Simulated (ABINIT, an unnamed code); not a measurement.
# CdCl2 (P-4m2): one start, several treatments of the self-energy, part 2 of 2

How much does the gap of CdCl2 (P-4m2) depend on the approximation to the self-energy?

ABINIT 10.8.3; LDA and many-body steps on it, plane waves. Known limits of the many-body steps: not at the basis limit; d shell near the gap, gap tends to lie low; no spin-orbit coupling; coarse k mesh.

So far. Step 5 (G0W0, Engel-Farid plasmon pole): Against G0W0 in ABINIT (2×2×2 mesh, 75 bands, screening to 114.3 eV, Godby-Needs plasmon pole), the gap moves by +0.008 eV. Step 6 (G0W0, von der Linden-Horsch plasmon pole): Against G0W0 in ABINIT (2×2×2 mesh, 75 bands, screening to 114.3 eV, Godby-Needs plasmon pole), the gap moves by +0.128 eV.

## 7. One-shot COHSEX

This step: one-shot COHSEX on LDA, plane waves, norm-conserving pseudopotentials.

run.abi reads:

```
acell 3*1.0 Angstrom
rprim 
  4.077075690000 0.000000000000 0.000000000000
  0.000000000000 4.077075690000 0.000000000000
  0.000000000000 0.000000000000 5.346555530000
ntypat 2
znucl 48 17
natom 3
typat 1 2 2
xred 
  0.500000000000 0.500000000000 0.500000000000
  0.000000000000 0.500000000000 0.231148640000
  0.500000000000 0.000000000000 0.768851360000
pp_dirpath "pseudos"
pseudos "Cd.upf, Cl.upf"
ecut 47
ngkpt 2 2 2
nshiftk 1
shiftk 0 0 0
kptopt 1
chksymbreak 0
istwfk *1
occopt 1
irdwfk 1
optdriver 4
nband 75
gwcalctyp 7
ecutsigx 47
symsigma 1
nkptgw 1
kptgw 
  0.0000000000 0.0000000000 0.0000000000
bdgw 
  16 19
ecuteps 4.2
irdscr 1
indata_prefix "in"
outdata_prefix "out"
tmpdata_prefix "tmp"
```

Run with:

```bash
$ OMP_NUM_THREADS=1 mpirun -n 4 abinit run.abi > log
```

Numbers of over 12 decimals in the logs are rounded to 6 here.

Log:

```text
.Version 10.8.3 of ABINIT. v10.8.2 released Aug 2026.

 Symmetries : space group P-4 m 2 (#115); Bravais tP (primitive tetrag.)
[... echo of the input left out ...]
== DATASET  1 ==================================================================
-   mpi_nproc: 4, omp_nthreads: 1 (-1 if OMP is not activated)

--- !DatasetInfo
iteration_state: {dtset: 1, }
dimensions: {natom: 3, nkpt: 6, mband: 75, nsppol: 1, nspinor: 1, nspden: 1, mpw: 9248, }
cutoff_energies: {ecut:  47.0, pawecutdg:  -1.0, }
[...]
17   0.014 -15.402 -19.711   1.087   1.000   0.000 -18.624  -3.222  -3.208
       18   2.724 -11.106  -6.430  -4.295   1.000   0.000 -10.725   0.381   3.105
       19   5.755  -9.237  -4.508  -4.312   1.000   0.000  -8.820   0.417   6.172

== END DATASET(S) ==============================================================
================================================================================

 -outvars: echo values of variables after computation  --------
           etotal      0.0000000000E+00
            nband          75
             nkpt           6
          spgroup         115
 [... the other variables as echoed above ...]

 Calculation completed.
```

This step gave:

```
quasiparticle gap on the points computed              : 6.313 eV
starting gap on the mesh                              : 2.710 eV
k of the valence top                                  : 0, 0, 0
k of the conduction bottom                            : 0, 0, 0
least direct quasiparticle gap on the computed points : 6.313 eV
```

Against G0W0 in ABINIT (2×2×2 mesh, 75 bands, screening to 114.3 eV, Godby-Needs plasmon pole), the gap moves by +1.152 eV.

## 8. One-shot Hartree-Fock

This step: one-shot Hartree-Fock on LDA, plane waves, norm-conserving pseudopotentials.

Changes to run.abi since step 7:

```diff
@@ -25,4 +25,4 @@
 optdriver 4
-nband 75
-gwcalctyp 7
+nband 21
+gwcalctyp 5
 ecutsigx 47
@@ -34,4 +34,4 @@
   16 19
-ecuteps 4.2
-irdscr 1
+ixc_sigma 40
+fftgw 31
 indata_prefix "in"
```

Log:

```text
.Version 10.8.3 of ABINIT. v10.8.2 released Aug 2026.

 Symmetries : space group P-4 m 2 (#115); Bravais tP (primitive tetrag.)
[... echo of the input left out ...]
== DATASET  1 ==================================================================
-   mpi_nproc: 4, omp_nthreads: 1 (-1 if OMP is not activated)

--- !DatasetInfo
iteration_state: {dtset: 1, }
dimensions: {natom: 3, nkpt: 6, mband: 21, nsppol: 1, nspinor: 1, nspden: 1, mpw: 9248, }
cutoff_energies: {ecut:  47.0, pawecutdg:  -1.0, }
[...]
17   0.014 -15.402 -19.711   0.000   1.000   0.000 -19.711  -4.309  -4.295
       18   2.724 -11.106  -6.430   0.000   1.000   0.000  -6.430   4.675   7.400
       19   5.755  -9.237  -4.508   0.000   1.000   0.000  -4.508   4.728  10.483

== END DATASET(S) ==============================================================
================================================================================

 -outvars: echo values of variables after computation  --------
           etotal      0.0000000000E+00
            nband          21
             nkpt           6
          spgroup         115
 [... the other variables as echoed above ...]

 Calculation completed.
```

Numbers from this step:

| Quantity | Value |
| --- | --- |
| quasiparticle gap on the points computed | 11.70 eV |
| starting gap on the mesh | 2.710 eV |
| k of the valence top | 0, 0, 0 |
| k of the conduction bottom | 0, 0, 0 |
| least direct quasiparticle gap on the computed points | 11.70 eV |

Against G0W0 in ABINIT (2×2×2 mesh, 75 bands, screening to 114.3 eV, Godby-Needs plasmon pole), the gap moves by +6.534 eV.

## 9. Screening, 2×2×2 mesh, 75 bands, screening to 114.3 eV

This step: RPA screening on LDA, plane waves, norm-conserving pseudopotentials.

Changes to run.abi since step 8:

```diff
@@ -24,14 +24,14 @@
 irdwfk 1
-optdriver 4
-nband 21
-gwcalctyp 5
-ecutsigx 47
-symsigma 1
-nkptgw 1
-kptgw 
-  0.0000000000 0.0000000000 0.0000000000
-bdgw 
-  16 19
-ixc_sigma 40
-fftgw 31
+optdriver 3
+nband 75
+ecuteps 4.2
+inclvkb 2
+awtr 1
+symchi 1
+gwcalctyp 2
+nfreqre 16
+freqremax 40 eV
+nfreqim 8
+spmeth 1
+nomegasf 120
 indata_prefix "in"
```

Log:

```text
.Version 10.8.3 of ABINIT. v10.8.2 released Aug 2026.

 Symmetries : space group P-4 m 2 (#115); Bravais tP (primitive tetrag.)
[... echo of the input left out ...]
== DATASET  1 ==================================================================
-   mpi_nproc: 4, omp_nthreads: 1 (-1 if OMP is not activated)

--- !DatasetInfo
iteration_state: {dtset: 1, }
dimensions: {natom: 3, nkpt: 6, mband: 75, nsppol: 1, nspinor: 1, nspden: 1, mpw: 9248, }
cutoff_energies: {ecut:  47.0, pawecutdg:  -1.0, }
electrons: {nelect:   3.40000000E+01, charge:   0.00000000E+00, occopt:   1.00000000E+00, tsmear:   1.00000000E-02, }

 SCREENING: Calculation of the susceptibility and dielectric matrices

 Based on a program developped by R.W. Godby, V. Olevano, G. Onida, and L. Reining.
 Incorporated in ABINIT by V. Olevano, G.-M. Rignanese, and M. Torrent.
.Using double precision arithmetic ; gwpc =  8

[... cell and pseudopotentials left out ...]
--------------------------------------------------------------------------------

 ==== K-mesh for the wavefunctions ====
 Number of points in the irreducible wedge :     6
[... list of points left out ...]
 Together with  8 symmetry operations and time-reversal symmetry
 yields     8 points in the full Brillouin Zone.

 ==== Q-mesh for the screening function ====
 Number of points in the irreducible wedge :     6
[... list of points left out ...]
 Together with  8 symmetry operations and time-reversal symmetry
 yields     8 points in the full Brillouin Zone.

 setmesh: FFT mesh size selected  =    32x   32x   45
          total number of points  =        46080

 vcoul_init : cutoff-mode = AUXILIARY_FUNCTION
 q-points for optical limit:   1
     1)      0.000010    0.000020    0.000030

- screening: taking advantage of time-reversal symmetry
- Maximum band index for partially occupied states nbvw = 17
- Remaining bands to be divided among processors   nbcw = 58
- Number of bands treated by each node ~14

 Number of electrons calculated from density =   34.0000; Expected =   34.0000
 average of density, n =  0.056691
 r_s =    1.6149
 omega_plasma =   22.9674 [eV]

 calculating chi0 at frequencies [eV] :
  1    0.000000E+00    0.000000E+00
  2    2.666667E+00    0.000000E+00
  3    5.333333E+00    0.000000E+00
[...]
23    0.000000E+00    5.849385E+01
 24    0.000000E+00    8.235998E+01

--------------------------------------------------------------------------------
  q-point number  1        q = ( 0.000000, 0.000000, 0.000000) [r.l.u.]
--------------------------------------------------------------------------------
[... chi0 elements left out ...]
  [... further frequencies ...]

 No. of calculated frequencies >  15, stop printing
 For q-point:  0.000010 0.000020 0.000030
  dielectric constant =   4.0409
  dielectric constant without local fields =   4.7312

  Average fulfillment of the sum rule on Im[epsilon] for q-point    1 :     42.98  [%]
[... wings left out ...]
  q-point number  2        q = ( 0.500000, 0.000000, 0.000000) [r.l.u.]
--------------------------------------------------------------------------------
[... chi0 elements left out ...]
  [... further frequencies ...]

 No. of calculated frequencies >  15, stop printing
  Average fulfillment of the sum rule on Im[epsilon] for q-point    2 :     49.24  [%]

 [... 4 further q-points ...]
```

Numbers from this step:

| Item | Value |
| --- | --- |
| ε∞ with local fields, on this mesh, along the program's q direction | 4.041 |
| the same without local fields | 4.731 |
| plasma frequency | 22.97 eV |
| plane waves in the screening matrix | 245 |

## 10. G0W0, contour deformation

This step: G0W0 on LDA, plane waves, norm-conserving pseudopotentials.

Changes to run.abi since step 9:

```diff
@@ -24,14 +24,14 @@
 irdwfk 1
-optdriver 3
+optdriver 4
 nband 75
+gwcalctyp 2
+ecutsigx 47
+symsigma 1
+nkptgw 1
+kptgw 
+  0.0000000000 0.0000000000 0.0000000000
+bdgw 
+  16 19
 ecuteps 4.2
-inclvkb 2
-awtr 1
-symchi 1
-gwcalctyp 2
-nfreqre 16
-freqremax 40 eV
-nfreqim 8
-spmeth 1
-nomegasf 120
+irdscr 1
 indata_prefix "in"
```

Log:

```text
.Version 10.8.3 of ABINIT. v10.8.2 released Aug 2026.

 Symmetries : space group P-4 m 2 (#115); Bravais tP (primitive tetrag.)
[... echo of the input left out ...]
== DATASET  1 ==================================================================
-   mpi_nproc: 4, omp_nthreads: 1 (-1 if OMP is not activated)

--- !DatasetInfo
iteration_state: {dtset: 1, }
dimensions: {natom: 3, nkpt: 6, mband: 75, nsppol: 1, nspinor: 1, nspden: 1, mpw: 9248, }
cutoff_energies: {ecut:  47.0, pawecutdg:  -1.0, }
[...]
17   0.014 -15.402 -19.711   3.057   0.734  -0.362 -16.321  -0.920  -0.906
[...]
19   5.755  -9.237  -4.508  -3.126   0.791  -0.265  -7.970   1.267   7.022
       19   0.000   0.000   0.000  -0.003   0.000   0.000  -0.002  -0.002  -0.002

== END DATASET(S) ==============================================================
================================================================================

 -outvars: echo values of variables after computation  --------
           etotal      0.0000000000E+00
            nband          75
             nkpt           6
          spgroup         115
 [... the other variables as echoed above ...]

 Calculation completed.
```

Numbers from this step:

```
G0W0 gap on the points computed              : 4.990 eV
starting gap on the mesh                     : 2.710 eV
k of the valence top                         : 0, 0, 0
k of the conduction bottom                   : 0, 0, 0
least direct G0W0 gap on the computed points : 4.990 eV
```

Against G0W0 in ABINIT (2×2×2 mesh, 75 bands, screening to 114.3 eV, Godby-Needs plasmon pole), the gap moves by −0.171 eV.

## 11. The runs together

| run | mesh | bands | screening cutoff (eV) | DFT gap (eV) | gap on the mesh (eV) | direct (eV) | ε∞ used |
| --- | --- | --- | --- | --- | --- | --- | --- |
| G0W0, Godby-Needs plasmon pole | 2×2×2 | 75 | 114.3 | 2.710 | 5.161 | 5.161 | 3.98 |
| G0W0, Engel-Farid plasmon pole | 2×2×2 | 75 | 114.3 | 2.710 | 5.169 | 5.169 | 3.98 |
| G0W0, von der Linden-Horsch plasmon pole | 2×2×2 | 75 | 114.3 | 2.710 | 5.289 | 5.289 | 3.98 |
| one-shot COHSEX | 2×2×2 | 75 | 114.3 | 2.710 | 6.313 | 6.313 | 3.98 |
| one-shot Hartree-Fock | 2×2×2 | - | - | 2.710 | 11.695 | 11.695 | - |
| G0W0, contour deformation | 2×2×2 | 75 | 114.3 | 2.710 | 4.990 | 4.990 | 4.04 |

## 12. Summary of results

```
G0W0, Godby-Needs plasmon pole           : 5.161 eV
G0W0, Engel-Farid plasmon pole           : 5.169 eV
G0W0, von der Linden-Horsch plasmon pole : 5.289 eV
one-shot COHSEX                          : 6.313 eV
one-shot Hartree-Fock                    : 11.695 eV
G0W0, contour deformation                : 4.990 eV
known limits                             : not at the basis limit; d shell near the gap, gap tends to lie low; no spin-orbit coupling; coarse k mesh
```

**Reading.** G0W0, Engel-Farid plasmon pole: +0.008 eV against G0W0, Godby-Needs plasmon pole. G0W0, von der Linden-Horsch plasmon pole: +0.128 eV against G0W0, Godby-Needs plasmon pole. One-shot COHSEX: +1.152 eV against G0W0, Godby-Needs plasmon pole. One-shot Hartree-Fock: +6.534 eV against G0W0, Godby-Needs plasmon pole. G0W0, contour deformation: −0.171 eV against G0W0, Godby-Needs plasmon pole. Bare exchange alone opens the gap to 11.70 eV; against G0W0, correlation takes back 6.53 eV. Static COHSEX lies above G0W0: it lacks the factor Z and overstates the Coulomb hole of the filled states. Bands and cutoff are finite, so the gap is not at the basis limit. The miss can reach some tenths of an eV and take either sign; the mesh is an error of its own. In the G0W0 runs levels were corrected at 1 k point alone, so a gap called «on the mesh» is the least over those, and an edge elsewhere would be missed. The 2×2×2 mesh is coarse for this cell, which bears on the long-range parts of exchange and screening. A d shell, filled or nearly so, lies near the gap. One-shot GW converges very slowly in bands there, not always from below, and on a semilocal start the gap tends to come out low; starts rich in exact exchange can overshoot instead. The many-body steps are scalar-relativistic: spin-orbit coupling is not in them.

[Paths, hosts, dates, memory and timing lines, banners, echoed tables and standing remarks are left out of the program output.]

[Logs are printed without paths, hosts, clocks, repeated set-up lines and the standing remarks that a program may print on its own settings, such as how far it seeks lower states.]

[Runs of the session that timed out or met a known fault of the program may be left out.]

[Hosts, paths, dates, database ids (printed as entryN), source tags and the programs' standing remarks are cut or masked in the printed files.]

[G0W0 gaps are taken among the corrected bands and points alone; a level outside them can change the order at an edge.]

[Where the unnamed code stands beside ABINIT at settings called matched, ABINIT's density can come from a denser mesh and the files from another edition; pairs whose starting gaps differed by over 0.03 eV were left out, so agreement reads better than it is.]
